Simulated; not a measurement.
# HgC2S2N2 (C2/m): the dielectric response by several routes, part 2 of 2

How strongly does HgC2S2N2 (C2/m) screen? Routes: perturbation theory, a sum over states and the RPA step of G0W0.

Linear response on PBE, plane waves, PAW. Known limits of the many-body steps: not at the basis limit; d shell near the gap, gap tends to lie low; no spin-orbit coupling.

So far. Step 2 (Response to a homogeneous field): One over ε∞ averages 0.28, near the quarter of exact exchange in PBE0. Step 3 (Independent-particle spectrum): The sum gives ε∞ = 6.74, 3.11 and 4.47 without local fields.

## 3. Independent-particle spectrum (continued)

Level of this step: independent-particle optics on PBE, plane waves, PAW; PAW set soft_1.

The ε₂ has structure finer than the step of the table below, so its rows give means over 0.5 eV, whole bins alone (the curve runs from 0 to 25 eV). Peaks (eV: height): xx 4.10: 22.2, 5.60: 9.46; yy 6.10: 2.53, 7.60: 2.59, 9.90: 3.65, 11.40: 3.34; zz 4.10: 10.8, 6.20: 5.83, 9.10: 4.20.

Independent particles, no local fields, Gaussian width 0.2 eV. Table of ε₂ by photon energy; means over each step:

```csv
photon energy (eV),xx,yy,zz
1.5,0,0,0
2.0,9.7e-5,8.7e-4,0.00108
2.5,0.0180,0.0644,0.0701
3.0,0.521,0.313,0.341
3.5,2.86,0.200,1.09
4.0,16.8,0.265,7.91
4.5,15.4,0.667,4.65
5.0,7.37,0.896,1.75
5.5,8.44,1.20,3.12
6.0,7.46,2.25,5.16
6.5,5.41,2.06,5.11
7.0,3.49,2.08,3.15
7.5,2.29,2.37,2.25
8.0,2.82,2.25,2.49
8.5,3.03,2.28,2.67
9.0,2.48,2.88,3.85
9.5,2.24,3.18,3.21
10.0,1.96,3.52,2.78
10.5,2.05,3.10,2.28
11.0,1.66,2.96,2.48
11.5,1.80,3.17,2.62
12.0,2.06,2.63,1.87
12.5,1.62,2.27,1.78
13.0,2.01,2.12,1.61
13.5,1.63,1.91,1.38
14.0,1.41,1.59,1.39
14.5,1.14,1.37,1.25
15.0,0.758,1.09,1.07
15.5,0.785,1.00,0.978
16.0,0.718,0.954,0.929
16.5,0.577,0.908,0.905
17.0,0.413,0.908,0.781
17.5,0.386,0.940,0.728
18.0,0.403,0.907,0.736
18.5,0.431,0.813,0.756
19.0,0.393,0.775,0.715
19.5,0.450,0.697,0.625
20.0,0.444,0.637,0.565
20.5,0.441,0.702,0.493
21.0,0.415,0.668,0.466
21.5,0.402,0.568,0.428
22.0,0.390,0.501,0.394
22.5,0.371,0.476,0.380
23.0,0.384,0.471,0.370
23.5,0.409,0.517,0.392
24.0,0.415,0.502,0.375
24.5,0.354,0.455,0.376
```

The loss function has structure finer than the step of the table below, so its rows give means over 1 eV, whole bins alone (the curve runs from 0 to 25 eV). Peaks (eV: height): xx 17.1: 2.43; yy 15.1: 0.955, 19.8: 1.04, 21.2: 1.09; zz 4.7: 0.293, 7.4: 0.367, 17.1: 1.20, 20.0: 1.28.

Independent particles, no local fields, Gaussian width 0.2 eV. Table of loss function by photon energy; means over each step:

```csv
photon energy (eV),xx,yy,zz
1,0,0,0
2,1.0e-5,4.9e-4,2.4e-4
3,0.00407,0.0200,0.00793
4,0.0318,0.0216,0.0785
5,0.117,0.0521,0.174
6,0.128,0.105,0.127
7,0.238,0.137,0.299
8,0.366,0.169,0.269
9,0.380,0.169,0.230
10,0.487,0.226,0.365
11,0.566,0.282,0.377
12,0.512,0.370,0.508
13,0.536,0.471,0.631
14,0.655,0.626,0.730
15,1.08,0.885,0.906
16,1.37,0.916,0.995
17,2.16,0.855,1.12
18,1.53,0.909,1.04
19,1.17,0.987,1.13
20,1.03,0.944,1.24
21,0.970,1.01,1.12
22,0.857,0.974,0.938
23,0.741,0.789,0.756
24,0.798,0.825,0.710
```

## 4. RPA screening from the G0W0 run

Now the one-shot GW correction: screening in the RPA, then the self-energy of the levels asked for. This step takes PAW set soft_1 files.

This step: G0W0 on PBE, plane waves, PAW; PAW set soft_1.

input.yaml reads:

```yaml
crystal:
  lattice:
    - [5.439, -2.021, 0.0]
    - [5.439, 2.021, 0.0]
    - [-0.5921680587, 0.0, 6.4076955288]
  atoms:
    - { symbol: Hg, position: [0.0, 0.0, 0.0] }
    - { symbol: C, position: [0.2661513025, 0.2661513025, 0.2233405963] }
    - { symbol: C, position: [0.7338486975, 0.7338486975, 0.7766594037] }
    - { symbol: S, position: [0.1320101513, 0.1320101513, 0.3259806969] }
    - { symbol: S, position: [0.8679898487, 0.8679898487, 0.6740193031] }
    - { symbol: "N", position: [0.3633996325, 0.3633996325, 0.1569129335] }
    - { symbol: "N", position: [0.6366003675, 0.6366003675, 0.8430870665] }
kpoints:
  mp_grid: { grid: [4, 4, 4] }
hamiltonian:
  xc: pbe
  pseudopotentials: { kind: paw, paw: { folder: soft_1 } }
scf:
  occupations: { method: fixed }
gw:
  n_empty_bands: 1043
  ecut_chi: 220.0
  qp_bands: [v2, c2]
  qp_kpoints: band_edges
  screening: { model: contour_deformation }
```

The run is started by

```bash
$ dft run input.yaml --threads 3 --pin off --max-ram 92160MiB --backend cuda --events-out ev --progress --plain --runs-dir out --devices 1 --max-vram 13GiB
```

Numbers of over 12 decimals in the logs are rounded to 6 here.

Log:

```text
GPUs: using 1 of 1 available (devices: 1).
[...]
GPU FFT provider: cuFFT
GPU libraries: cuBLAS 13.8.2, cuFFT 12.4.0, cuSOLVER 12.3.4
Crystal: 7 atoms, lattice volume = 140.870 Å³
Basis set: ecut = 420 eV, 2761 PW (Γ)
Bands: 32, of which v1, the nominal top of the filled ones, is band 25 counted from 1 (24 counted from 0)
Symmetry: 4 space group operations
[...]
k-points: 24 of 64
[...]
1    27      7.4620    -7.7139    -4.2390   -12.7542  0.7783     8.2747     8.2632  root
[...]
23    24      2.9635   -18.9179     1.9057   -15.7923  0.7482     1.7117     1.7436  root
    23    25      2.9821   -19.8532     1.9637   -16.6753  0.7504     1.7371     1.7679  root
    23    26      5.9602   -11.3949    -3.9254   -16.0171  0.7811     6.6634     6.6569  root
    23    27      7.7102    -8.7177    -4.5018   -14.2126  0.7565     8.7261     8.7033  root
[key lines of the parts left out:]
SCF converged after 9 iterations
Free energy (F): -16887.320622 eV
Fermi energy:    3.100719 eV
```

It took 3.3 min on 1 × NVIDIA H100 80GB HBM3 (shared by 6 runs) with 3 threads of AMD EPYC 7R13 (Zen 3), shared host; peak memory 6.8 GiB; 6.5 min of CPU time.

Numbers from this step:

```
bands summed                                 : 1068
RPA ε∞ on this mesh (eigenvalues)            : 2.608, 3.227, 5.150
plane waves in the screening matrix          : 1023
G0W0 gap on the mesh                         : 4.028 eV
k of the valence top                         : -0.5, -0.5, 0
k of the conduction bottom                   : 0, 0, 0
starting gap on the mesh                     : 2.210 eV
least direct G0W0 gap on the computed points : 4.166 eV
```

The gap on the mesh goes from 2.21 eV to 4.03 eV, a correction of +1.82 eV. Between the two edge states, bare exchange in place of the xc potential would open the gap by 7.42 eV, and correlation takes back 5.60 eV.

Mean over the mesh in bins of 0.25 1/Å. Static inverse dielectric function, diagonal against length of q+G:

```csv
length of q+G (Å⁻¹),"static inverse dielectric function, diagonal"
0.30,0.265
0.52,0.336
0.78,0.396
1.01,0.444
1.25,0.514
1.50,0.577
1.75,0.635
2.01,0.693
2.26,0.740
2.51,0.779
2.76,0.811
3.00,0.838
3.25,0.862
3.51,0.882
3.75,0.899
4.00,0.913
4.25,0.926
4.50,0.937
4.75,0.946
5.00,0.954
5.25,0.961
5.50,0.967
5.75,0.972
6.00,0.976
6.25,0.980
6.50,0.983
6.75,0.986
7.00,0.988
7.25,0.990
7.49,0.992
```

## 5. The values together

Times are wall times on 1 × NVIDIA H100 80GB HBM3 (shared by 6 runs) with 3 threads of AMD EPYC 7R13 (Zen 3), shared host, good to a factor of about two.

```csv
method,mesh,"ε∞, low",middle,high,mean,time
perturbation theory (local fields and xc kernel),6×6×4 (response on 144 points),2.75,3.44,5.45,3.88,48 s
sum over states (no local fields),6×6×4,3.11,4.47,6.74,4.78,36 s
"RPA with local fields, on the GW mesh",4×4×4,2.61,3.23,5.15,3.66,3.3 min
```

## 6. What came out

```yaml
perturbation_theory_local_fields_and_xc_kernel: 2.75, 3.44, 5.45
sum_over_states_no_local_fields: 3.11, 4.47, 6.74
rpa_with_local_fields_on_the_gw_mesh: 2.61, 3.23, 5.15
```

**Reading.** Mean Born effective charge: Hg1 2.09, C2 0.69, S4 -0.55, N6 -1.19 e. Distinct peaks of the ε₂ (xx) stand at 4.1 and 5.6 eV; the one at 4.1 eV is strongest. The loss function (xx) has its highest peak at 17.1 eV. The sum without local fields gives 4.78 in the mean against 3.88 by perturbation theory; local fields lower ε∞ and the xc kernel gives part of it back, though the sum also carries the error of its own mesh. The RPA values on the 4×4×4 mesh average 0.94 times those of perturbation theory (means 3.66 and 3.88, which can hide unlike anisotropies). Without the xc kernel RPA should lie a little lower, as the mean does. Ions are clamped, so the lattice part of the static constant is not in these numbers.

[Paths, hosts, dates, memory and timing lines, banners, echoed tables and standing remarks are left out of the program output.]

[Logs are printed without paths, hosts, clocks, repeated set-up lines and the standing remarks that a program may print on its own settings, such as how far it seeks lower states.]

[Runs of the session that timed out or met a known fault of the program may be left out.]

[Cells called generated may have been cut or substituted from an entry of the Crystallography Open Database or the Materials Project.]

[Hosts, paths, dates, database ids (printed as entryN), source tags and the programs' standing remarks are cut or masked in the printed files.]
